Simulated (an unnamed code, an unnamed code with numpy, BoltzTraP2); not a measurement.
## MgS: |S| of electrons against n = N_ionised, fitted and tested on a withheld row

System: MgS, 1 Mg and 1 S in the cell, space group F-43m. Cell as run: a = 3.996, b = 3.996, c = 3.996 Å, angles 60.0, 60.0, 60.0°, 2 atoms. From the study “What limits the mobility in MgS”.

Method: DFT PBEsol, scalar-relativistic, plane waves, PAW (unnamed code). Settings shared by all rows: cutoff 420 eV. The relaxation-time mobilities include in-scattering, computed again from the inputs after a first pass without it. The continuum model cannot tell whether a carrier traps itself on a few atoms, as holes do in many halides and oxides. Two models stand side by side: the polaron model dresses the carrier and counts polar modes alone, while the relaxation-time model keeps the bare mass and adds acoustic and impurity scattering, so their mobilities need not agree. Hellwarth's formula also reads low where kT is well under the phonon energy, by about 3kT/2ħω. These are closed-form models on parabolic, isotropic bands, good for trends.

Parabolic valleys; elastic rates added, polar scattering with in-scattering (Rode's ladder).

Computed values, one withheld:

```
n = N_ionised (cm⁻³)  |S| of electrons (μV/K)
            1.000e15                      857
            1.000e16                        ?
            1.000e17                      473
            1.000e18                      295
            1.000e19                      136
            1.000e20                       42
```

What |S| of electrons should the row at n = N_ionised = 1.000e16 cm⁻³ hold? Fit a suitable law to the other rows.

**Law.** For a non-degenerate semiconductor the Seebeck coefficient moves by (k/e) ln 10 = 198 μV/K for each decade of carriers, a straight line in log10 n. Only rows with |S| over 200 μV/K (a picked bound, near the onset of degeneracy) and past any maximum of |S| are used. In symbols, S = c0 + c1 log10 n, with |S| of electrons in μV/K.

**Fit.** Least squares on 3 rows: the means are 16.6667 for log10 n and 541.667 for the value; the sums about the means are Sxx = 4.66667 and Sxy = -877.333. So c1 = Sxy/Sxx = -188 and c0 = 541.667 − c1 × 16.6667 = 3675.

```
n = N_ionised (cm⁻³)  log10 n  computed    fit  computed − fit
            1.000e15       15       857  855.0             2.0
            1.000e17       17       473  479.0            -6.0
            1.000e18       18       295  291.0             4.0
```

The slope is -188 μV/K a decade, 95 % of the non-degenerate 198.

**Prediction.** At n = N_ionised = 1.000e16 cm⁻³, log10 n = 16, so the law predicts 667.0 μV/K. The computed value is 662 μV/K, 5.0 below the prediction (0.7 % of it). The row lies between fitted rows, so this is an interpolation.

Measured cost of this study's runs, whether or not they are used above (PBEsol, MgS, 2 atoms), all on 2 threads of Arm Neoverse V1, shared host:

| program | run | k-mesh | cutoff | dense mesh | runs | wall time |
| --- | --- | --- | --- | --- | --- | --- |
| unnamed code | SCF | 6×6×6 | 420 eV | – | 1 | 0.6 s |
| unnamed code | cell relaxation | 8×8×8 | 420 eV | – | 2 | 2.1 to 3.8 s each |
| unnamed code | SCF, dense-mesh levels and bands, from a saved state | 8×8×8 | 420 eV | 20×20×20 | 1 | 6.9 s |
| unnamed code | SCF and states at listed k-points, from a saved state | 8×8×8 | 420 eV | – | 1 | 4.5 s |
| BoltzTraP2 | BoltzTraP2 interpolation and integration | – | – | 20×20×20 | 1 | 6.3 s |
| unnamed code | SCF and states at listed k-points | 6×6×6 | 420 eV | – | 4 | 1 to 1.6 s each |
| unnamed code | relaxation of atoms and states at listed k-points | 6×6×6 | 420 eV | – | 2 | 4.5 to 4.6 s each |
| unnamed code | DFPT phonons | 8×8×8 | 420 eV | – | 1 | 22 s |

[Launcher and loader lines and one remark on files are left out of these logs.]

[Logs are printed without paths, hosts, clocks, repeated set-up lines and the standing remarks that a program may print on its own settings, such as how far it seeks lower states.]

[Hosts, paths, dates, database ids (printed as entryN), source tags and the programs' standing remarks are cut or masked in the printed files.]
